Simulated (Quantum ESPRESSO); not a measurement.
# The valence band of MnSb as photoemission sees it, part 18 of 19

What would valence photoemission of MnSb look like, and what sets its shape?

Quantum ESPRESSO 7.5; DFT, PBE, plane waves, ultrasoft GBRV pseudopotentials, scalar-relativistic (the session's first sound run).

So far. Step 15 (With LDA: bands): Of the bands kept, 5 cross the Fermi level on this path, both spins counted. Step 19 (Other settings: self-consistent run: ecutrho = 480.0): Against step 2 (now other density grid), the free energy moves by -0.2 meV an atom and the pressure goes from -2.92 to -2.79 GPa. The total energy is settled to 1 meV an atom between these two settings.

The database entry behind the starting cell differs from later determinations by our own check (a about 0.5 % long), so it need not match the best structure at ambient conditions.

### 20. Other settings: levels for the DOS: ecutrho = 480.0

Level of this step: DFT, PBE, plane waves, ultrasoft GBRV pseudopotentials, scalar-relativistic; changed: ecutrho = 480.0 (Quantum ESPRESSO).

The levels for the density of states are solved on the fixed potential, without another SCF cycle.

Contents of nscf.in:

```
&control
  calculation = 'nscf'
  prefix = 'pes'
  outdir = './tmp'
  pseudo_dir = './pp'
  verbosity = 'high'
/
&system
  ibrav = 0
  nat = 4
  ntyp = 2
  ecutwfc = 40.0
  ecutrho = 480.0
  occupations = 'smearing'
  nbnd = 44
  smearing = 'fd'
  degauss = 0.00367
  nspin = 2
  starting_magnetization(2) = 0.267
/
&electrons
  conv_thr = 2.4e-08
  mixing_beta = 0.3
  electron_maxstep = 120
  diago_full_acc = .true.
/
ATOMIC_SPECIES
Sb 121.7600 sb_pbe_v1.4.uspp.F.UPF
Mn 54.9380 mn_pbe_v1.5.uspp.F.UPF
CELL_PARAMETERS angstrom
 4.150000000 0.000000000 0.000000000
 -2.075000000 3.594005426 0.000000000
 0.000000000 0.000000000 5.780000000
ATOMIC_POSITIONS crystal
Sb 0.666666667 0.333333333 0.750000000
Sb 0.333333333 0.666666667 0.250000000
Mn 0.000000000 0.000000000 0.500000000
Mn 0.000000000 0.000000000 0.000000000
K_POINTS automatic
18 18 10 0 0 0
```

The run is started by

```bash
OMP_NUM_THREADS=1 mpirun -n 4 pw.x -nk 4 -in nscf.in > nscf.out
```

The log of the run:

```text
[banner, memory and clock lines left out]
Program PWSCF v.7.5 starts

          URL

     Atomic positions and unit cell read from directory:
     ./tmp/pes.save/

     Message from routine setup:
     using ibrav=0 with symmetry is DISCOURAGED, use correct ibrav instead

     G-vector sticks info

     bravais-lattice index     =            0
     lattice parameter (alat)  =       7.8424  a.u.
     unit-cell volume          =     581.7699 (a.u.)^3
     number of atoms/cell      =            4
     number of atomic types    =            2
     number of electrons       =        60.00
     number of Kohn-Sham states=           44
     kinetic-energy cutoff     =      40.0000  Ry
     charge density cutoff     =     480.0000  Ry
     Exchange-correlation=  SLA  PW   PBX  PBC
                           (   1   4   3   4   0   0   0)

     celldm(1)=   7.842363  celldm(2)=   0.000000  celldm(3)=   0.000000
     celldm(4)=   0.000000  celldm(5)=   0.000000  celldm(6)=   0.000000

     crystal axes: (cart. coord. in units of alat)
               a(1) = (   1.000000   0.000000   0.000000 )
               a(2) = (  -0.500000   0.866025   0.000000 )
               a(3) = (   0.000000   0.000000   1.392771 )

     reciprocal axes: (cart. coord. in units 2 pi/alat)
               b(1) = (  1.000000  0.577350 -0.000000 )
               b(2) = (  0.000000  1.154701  0.000000 )
               b(3) = (  0.000000 -0.000000  0.717993 )

     PseudoPot. # 1 for Sb read from file:
     ./pp/sb_pbe_v1.4.uspp.F.UPF
     Pseudo is Ultrasoft + core correction, Zval = 15.0
     Generated by new atomic code, or converted to UPF format
     Using radial grid of  891 points,  6 beta functions with:
                l(1) =   0
                l(2) =   0
                l(3) =   1
                l(4) =   1
                l(5) =   2
                l(6) =   2
     Q(r) pseudized with  8 coefficients,  rinner =    1.350   1.350   1.350
                                                       1.350   1.350

     PseudoPot. # 2 for Mn read from file:
     ./pp/mn_pbe_v1.5.uspp.F.UPF
     Pseudo is Ultrasoft + core correction, Zval = 15.0
     Generated by new atomic code, or converted to UPF format
     Using radial grid of  859 points,  6 beta functions with:
                l(1) =   0
                l(2) =   0
                l(3) =   1
                l(4) =   1
                l(5) =   2
                l(6) =   2
     Q(r) pseudized with  8 coefficients,  rinner =    0.950   0.950   0.950
                                                       0.950   0.950

     atomic species   valence    mass     pseudopotential
     Sb               15.00   121.76000     Sb( 1.00)
     Mn               15.00    54.93800     Mn( 1.00)

     Starting magnetic structure
     atomic species   magnetization
     Sb              0.000
     Mn              0.267

     24 Sym. Ops., with inversion, found (12 have fractional translation)

                                    s                        frac. trans.

      isym =  1     identity

 cryst.   s( 1) = (     1          0          0      )
                  (     0          1          0      )
                  (     0          0          1      )

 cart.    s( 1) = (  1.0000000  0.0000000  0.0000000 )
                  (  0.0000000  1.0000000  0.0000000 )
                  (  0.0000000  0.0000000  1.0000000 )

      isym =  2     180 deg rotation - cart. axis [0,0,1]

 cryst.   s( 2) = (    -1          0          0      )    f =(  0.0000000 )
                  (     0         -1          0      )       (  0.0000000 )
                  (     0          0          1      )       (  0.5000000 )

 cart.    s( 2) = ( -1.0000000 -0.0000000  0.0000000 )    f =(  0.0000000 )
                  (  0.0000000 -1.0000000  0.0000000 )       (  0.0000000 )
                  (  0.0000000  0.0000000  1.0000000 )       (  0.6963855 )

      isym =  3     180 deg rotation - cart. axis [0,1,0]

 cryst.   s( 3) = (    -1          0          0      )    f =( -0.0000000 )
                  (     1          1          0      )       (  0.0000000 )
                  (     0          0         -1      )       (  0.5000000 )

 cart.    s( 3) = ( -1.0000000  0.0000000  0.0000000 )    f =( -0.0000000 )
                  (  0.0000000  1.0000000  0.0000000 )       (  0.0000000 )
                  (  0.0000000  0.0000000 -1.0000000 )       (  0.6963855 )

      isym =  4     180 deg rotation - cart. axis [1,0,0]

 cryst.   s( 4) = (     1          0          0      )
                  (    -1         -1          0      )
                  (     0          0         -1      )

 cart.    s( 4) = (  1.0000000 -0.0000000  0.0000000 )
                  (  0.0000000 -1.0000000  0.0000000 )
                  (  0.0000000  0.0000000 -1.0000000 )

      isym =  5      60 deg rotation - cryst. axis [0,0,1]

 cryst.   s( 5) = (     1          1          0      )    f =( -0.0000000 )
                  (    -1          0          0      )       (  0.0000000 )
                  (     0          0          1      )       (  0.5000000 )

 cart.    s( 5) = (  0.5000000 -0.8660254  0.0000000 )    f =( -0.0000000 )
                  (  0.8660254  0.5000000  0.0000000 )       (  0.0000000 )
                  (  0.0000000  0.0000000  1.0000000 )       (  0.6963855 )

      isym =  6      60 deg rotation - cryst. axis [0,0,-1]

 cryst.   s( 6) = (     0         -1          0      )    f =( -0.0000000 )
                  (     1          1          0      )       (  0.0000000 )
                  (     0          0          1      )       (  0.5000000 )

 cart.    s( 6) = (  0.5000000  0.8660254  0.0000000 )    f =( -0.0000000 )
                  ( -0.8660254  0.5000000  0.0000000 )       (  0.0000000 )
                  (  0.0000000  0.0000000  1.0000000 )       (  0.6963855 )

      isym =  7     120 deg rotation - cryst. axis [0,0,1]

 cryst.   s( 7) = (     0          1          0      )
                  (    -1         -1          0      )
                  (     0          0          1      )

 cart.    s( 7) = ( -0.5000000 -0.8660254  0.0000000 )
                  (  0.8660254 -0.5000000  0.0000000 )
                  (  0.0000000  0.0000000  1.0000000 )

      isym =  8     120 deg rotation - cryst. axis [0,0,-1]

 cryst.   s( 8) = (    -1         -1          0      )
                  (     1          0          0      )
                  (     0          0          1      )

 cart.    s( 8) = ( -0.5000000  0.8660254  0.0000000 )
                  ( -0.8660254 -0.5000000  0.0000000 )
                  (  0.0000000  0.0000000  1.0000000 )

      isym =  9     180 deg rotation - cryst. axis [1,-1,0]

[...]
Computing kpt #:     3  of   111 on this pool

     Computing kpt #:     4  of   111 on this pool

     Computing kpt #:     5  of   111 on this pool

     Computing kpt #:     6  of   111 on this pool

     Computing kpt #:     7  of   111 on this pool

     Computing kpt #:     8  of   111 on this pool

     Computing kpt #:     9  of   111 on this pool

     Computing kpt #:    10  of   111 on this pool

     Computing kpt #:    11  of   111 on this pool

     Computing kpt #:    12  of   111 on this pool

     Computing kpt #:    13  of   111 on this pool

     Computing kpt #:    14  of   111 on this pool

     Computing kpt #:    15  of   111 on this pool

     Computing kpt #:    16  of   111 on this pool

[...]
Computing kpt #:   104  of   111 on this pool

     Computing kpt #:   105  of   111 on this pool

     Computing kpt #:   106  of   111 on this pool

     Computing kpt #:   107  of   111 on this pool

     Computing kpt #:   108  of   111 on this pool

     Computing kpt #:   109  of   111 on this pool

     Computing kpt #:   110  of   111 on this pool

     Computing kpt #:   111  of   111 on this pool

     ethr =  4.00E-11,  avg # of iterations = 33.3

     End of band structure calculation

 ------ SPIN UP ------------

          k = 0.0000 0.0000 0.0000 (  2499 PWs)   bands (ev):

   -69.0396 -69.0328 -37.8715 -37.8715 -37.8641 -37.8641 -37.6482 -37.5688
   -16.7325 -16.7325 -16.7125 -16.7107 -16.7101 -16.7101 -16.6992 -16.6992
   -16.6980 -16.6980   0.5976   3.5743   6.5290   8.2509   8.2509   8.8801
     9.2045   9.2045   9.4995   9.4995  10.2335  10.2335  11.5823  12.6106
    12.6106  14.3764  14.3764  14.7436  15.1383  16.3977  17.7855  17.7855
    19.3946  19.3946  20.3567  21.1056

     occupation numbers
     1.0000   1.0000   1.0000   1.0000   1.0000   1.0000   1.0000   1.0000
     1.0000   1.0000   1.0000   1.0000   1.0000   1.0000   1.0000   1.0000
     1.0000   1.0000   1.0000   1.0000   1.0000   1.0000   1.0000   1.0000
     1.0000   1.0000   1.0000   1.0000   1.0000   1.0000   1.0000   0.0001
     0.0001   0.0000   0.0000   0.0000   0.0000   0.0000   0.0000   0.0000
     0.0000   0.0000   0.0000   0.0000

          k = 0.0000 0.0000 0.0718 (  2506 PWs)   bands (ev):

   -69.0394 -69.0330 -37.8714 -37.8714 -37.8643 -37.8643 -37.6462 -37.5707
   -16.7321 -16.7321 -16.7124 -16.7110 -16.7110 -16.7107 -16.6989 -16.6989
   -16.6980 -16.6980   0.6397   3.4005   6.7511   8.2765   8.2765   8.9054
     9.2209   9.2209   9.4679   9.4679  10.1777  10.1777  11.5333  12.6968
    12.6968  14.3622  14.3622  14.4048  15.2194  16.6016  17.7343  17.7343
    19.1504  19.1504  20.2041  21.2682

     occupation numbers
     1.0000   1.0000   1.0000   1.0000   1.0000   1.0000   1.0000   1.0000
[...]
0.0000   0.0000   0.0000   0.0000

          k = 0.0000 0.0000 0.1436 (  2476 PWs)   bands (ev):

[...]
18.6646  18.6646  19.8698  20.5520

     occupation numbers
[...]
0.0000   0.0000   0.0000   0.0000

          k = 0.0000 0.0000 0.2154 (  2470 PWs)   bands (ev):

[...]
18.1846  18.1846  19.5172  19.7072

     occupation numbers
[...]
0.0000   0.0000   0.0000   0.0000

          k = 0.0000 0.0000 0.2872 (  2452 PWs)   bands (ev):

[...]
17.8067  17.8067  19.2003  19.2322

     occupation numbers
[...]
0.0000   0.0000   0.0000   0.0000

          k = 0.0000 0.0000-0.3590 (  2422 PWs)   bands (ev):

[...]
17.5702  17.5702  19.0850  19.0850

     occupation numbers
[...]
0.0000   0.0000   0.0000   0.0000

          k = 0.0000 0.0642 0.0000 (  2487 PWs)   bands (ev):

[...]
19.0432  19.2217  19.9727  21.3012

     occupation numbers
[...]
0.0000   0.0000   0.0000   0.0000

          k = 0.0000 0.0642 0.0718 (  2490 PWs)   bands (ev):

[...]
18.7901  19.0712  20.1053  21.1685

     occupation numbers
[...]
0.0000   0.0000   0.0000   0.0000

          k = 0.0000 0.0642 0.1436 (  2483 PWs)   bands (ev):

[...]
occupation numbers
[...]
k = 0.0000 0.0642 0.2154 (  2467 PWs)   bands (ev):

[...]
occupation numbers
[...]
k = 0.0000 0.0642 0.2872 (  2459 PWs)   bands (ev):

[...]
occupation numbers
[...]
k = 0.0000 0.0642-0.3590 (  2450 PWs)   bands (ev):

[...]
occupation numbers
[...]
k = 0.0000 0.1283 0.0000 (  2481 PWs)   bands (ev):

[...]
occupation numbers
[...]
k = 0.0000 0.1283 0.0718 (  2484 PWs)   bands (ev):

[...]
occupation numbers
[...]
k = 0.0000 0.1283 0.1436 (  2477 PWs)   bands (ev):

[...]
occupation numbers
[...]
k = 0.0000 0.1283 0.2154 (  2473 PWs)   bands (ev):

[...]
occupation numbers
[...]
k = 0.0000 0.1283 0.2872 (  2461 PWs)   bands (ev):

[...]
k = 0.0000 0.1283-0.3590 (  2456 PWs)   bands (ev):

[...]
k = 0.0000 0.1925 0.0000 (  2480 PWs)   bands (ev):

[...]
k = 0.0000 0.1925-0.3590 (  2468 PWs)   bands (ev):

[...]
k = 0.0000 0.2566-0.3590 (  2486 PWs)   bands (ev):

[...]
k = 0.0000 0.3208-0.3590 (  2490 PWs)   bands (ev):

[...]
[... cut ...]
  1.0000   1.0000   1.0000
[...]
k = 0.1111 0.2566-0.3590 (  2482 PWs)   bands (ev):

[...]
k = 0.1111 0.3208-0.3590 (  2488 PWs)   bands (ev):

[...]
k = 0.1111 0.3849 0.0718 (  2481 PWs)   bands (ev):

[...]
occupation numbers
[...]
k = 0.1111 0.3849 0.1436 (  2482 PWs)   bands (ev):

[...]
occupation numbers
[...]
k = 0.1111 0.3849 0.2154 (  2482 PWs)   bands (ev):

[...]
occupation numbers
[...]
k = 0.1111 0.3849 0.2872 (  2485 PWs)   bands (ev):

[...]
occupation numbers
[...]
k = 0.1111 0.3849-0.3590 (  2490 PWs)   bands (ev):

[...]
20.1365  20.1365  21.7799  21.7799

     occupation numbers
[...]
0.0000   0.0000   0.0000   0.0000

          k = 0.1111 0.4491 0.0000 (  2469 PWs)   bands (ev):

[...]
20.4596  22.5677  22.9585  23.3720

     occupation numbers
[...]
0.0000   0.0000   0.0000   0.0000

          k = 0.1111 0.4491 0.0718 (  2477 PWs)   bands (ev):

[...]
20.4984  22.0603  22.9367  23.3284

     occupation numbers
[...]
0.0000   0.0000   0.0000   0.0000

          k = 0.1111 0.4491 0.1436 (  2482 PWs)   bands (ev):

[...]
20.6056  21.5709  22.5319  22.9543

     occupation numbers
[...]
1.0000   1.0000   1.0000   1.0000   1.0000   1.0000   1.0000   1.0000
     1.0000   1.0000   1.0000   1.0000   1.0000   1.0000   1.0000   1.0000
     1.0000   1.0000   0.9995   0.0000   0.0000   0.0000   0.0000   0.0000
     0.0000   0.0000   0.0000   0.0000   0.0000   0.0000   0.0000   0.0000
     0.0000   0.0000   0.0000   0.0000

          k = 0.1111 0.4491 0.2154 (  2488 PWs)   bands (ev):

   -65.1966 -65.1919 -34.0634 -34.0624 -34.0577 -34.0570 -33.9936 -33.9376
   -16.7586 -16.7562 -16.7519 -16.7424 -16.7396 -16.7375 -16.7273 -16.7272
   -16.7232 -16.7222   2.2875   3.0150   7.2377   7.9600   9.3453  10.0258
    10.2851  10.8101  11.9745  12.6958  12.9121  13.0614  13.1997  13.377
```

Run time: 2 min. Hardware: 4 MPI ranks of Arm Neoverse V2, shared host; 7.9 min of CPU time.

(Part 18 of 19 ends here.)

[Logs are printed without paths, hosts, clocks, repeated set-up lines and the standing remarks that a program may print on its own settings, such as how far it seeks lower states.]

[Hosts, paths, dates, database ids (printed as entryN), source tags and the programs' standing remarks are cut or masked in the printed files.]

[Maps of the electrostatic potential energy from the unnamed code leave out the sawtooth potential of an applied field or a dipole correction, so their vacuum need not be flat; work functions include it.]

[Peak lists hold at most the 14 tallest peaks of each spectrum; further lines can be left out.]
